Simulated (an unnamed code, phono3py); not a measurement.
```json
{"subject": "Scattering channels in ZnSe (Stilleite, F-43m), one at a time", "lattice_ang": [[0.0, 2.7837, 2.7837], [2.7837, 0.0, 2.7837], [2.7837, 2.7837, 0.0]], "atoms": [["Zn", 0.0, 0.0, 0.0], ["Se", 0.25, 0.25, 0.25]], "method": "DFT LDA, scalar-relativistic, plane waves, PAW; PAW set soft_1; phono3py on the unnamed code's force constants (and 1 further level or step)", "program": "unnamed code and phono3py 4.10.0", "settings_of_one_run": "third order supercell 3×3×3, 6×6×6 supercell, pair cutoff 4.766 Å, dipole term on, q-mesh of the transport sums 19×19×19, isotopes natural, solver RTA, delta function tetrahedron", "notes": "The last step of the mesh series (23 to 29) moves κ at 300 K by +3.7 %, while the coarsest mesh gives 58 % of the densest value. A measured thermal conductivity near room temperature is 19 W/m/K (arXiv:1611.05714); the calculated 26 W/m/K differs by +37 %. Four-phonon, defect and boundary scattering, which are left out, would lower the calculated value; thermal expansion is left out too.", "results": {"kappa_at_300_k_rta_natural_isotopes_mesh_19x19x19": "25.0 W/m/K", "kappa_at_300_k_rta_pure_mesh_19x19x19": "27.2 W/m/K", "kappa_at_300_k_lbte_mesh_19x19x19": "26 W/m/K", "kappa_at_300_k_with_coherences_mesh_19x19x19": "25.2 W/m/K", "kappa_at_300_k_no_dipole_term_mesh_19x19x19": "26.3 W/m/K"}}
```

Measured cost of this study's runs, whether or not they are used above (LDA, ZnSe, 2 atoms in the unit cell, third-order supercell 3×3×3), on shared hosts:

| program | run | k-mesh | cutoff | q-mesh | supercell | dense mesh | hardware | runs | wall time |
| --- | --- | --- | --- | --- | --- | --- | --- | --- | --- |
| unnamed code | finite-displacement phonons and thermal conductivity | 12×12×12 | 420 eV | 6×6×6 | – | 19×19×19 | 1 × NVIDIA GB200 (shared by up to 2 runs) with 18 threads of Arm Neoverse V2 | 1 | 26 min |
| phono3py | three-phonon scattering from given force constants | – | – | – | 6×6×6 | 19×19×19 | 8 threads of Arm Neoverse V2 | 9 | 25 s to 6.7 min each |
| phono3py | three-phonon scattering from given force constants (altered settings) | – | – | – | 6×6×6 | 5×5×5 | 8 threads of Arm Neoverse V2 | 1 | 1.8 s |
| phono3py | three-phonon scattering from given force constants (altered settings) | – | – | – | 6×6×6 | 7×7×7 | 8 threads of Arm Neoverse V2 | 1 | 1.8 s |
| phono3py | three-phonon scattering from given force constants (altered settings) | – | – | – | 6×6×6 | 9×9×9 | 8 threads of Arm Neoverse V2 | 1 | 2.1 s |
| phono3py | three-phonon scattering from given force constants | – | – | – | 6×6×6 | 13×13×13 | 8 threads of Arm Neoverse V2 | 1 | 4.5 s |
| phono3py | three-phonon scattering from given force constants | – | – | – | 6×6×6 | 17×17×17 | 8 threads of Arm Neoverse V2 | 1 | 16 s |
| phono3py | three-phonon scattering from given force constants | – | – | – | 6×6×6 | 23×23×23 | 8 threads of Arm Neoverse V2 | 2 | 1.9 to 81 s each |
| phono3py | three-phonon scattering from given force constants | – | – | – | 6×6×6 | 29×29×29 | 8 threads of Arm Neoverse V2 | 1 | 5.1 min |
| phono3py | three-phonon scattering from given force constants (altered settings) | – | – | – | 6×6×6 | 19×19×19 | 8 threads of Arm Neoverse V2 | 2 | 25 s each |

Each time is that of one step. Some steps read the files of earlier runs, which need not all be listed here.

[Logs are printed without paths, hosts, clocks, repeated set-up lines and the standing remarks that a program may print on its own settings, such as how far it seeks lower states.]

[Hosts, paths, dates, database ids (printed as entryN), source tags and the programs' standing remarks are cut or masked in the printed files.]

[A step with changed settings may run another functional than the one named; its input shows which.]
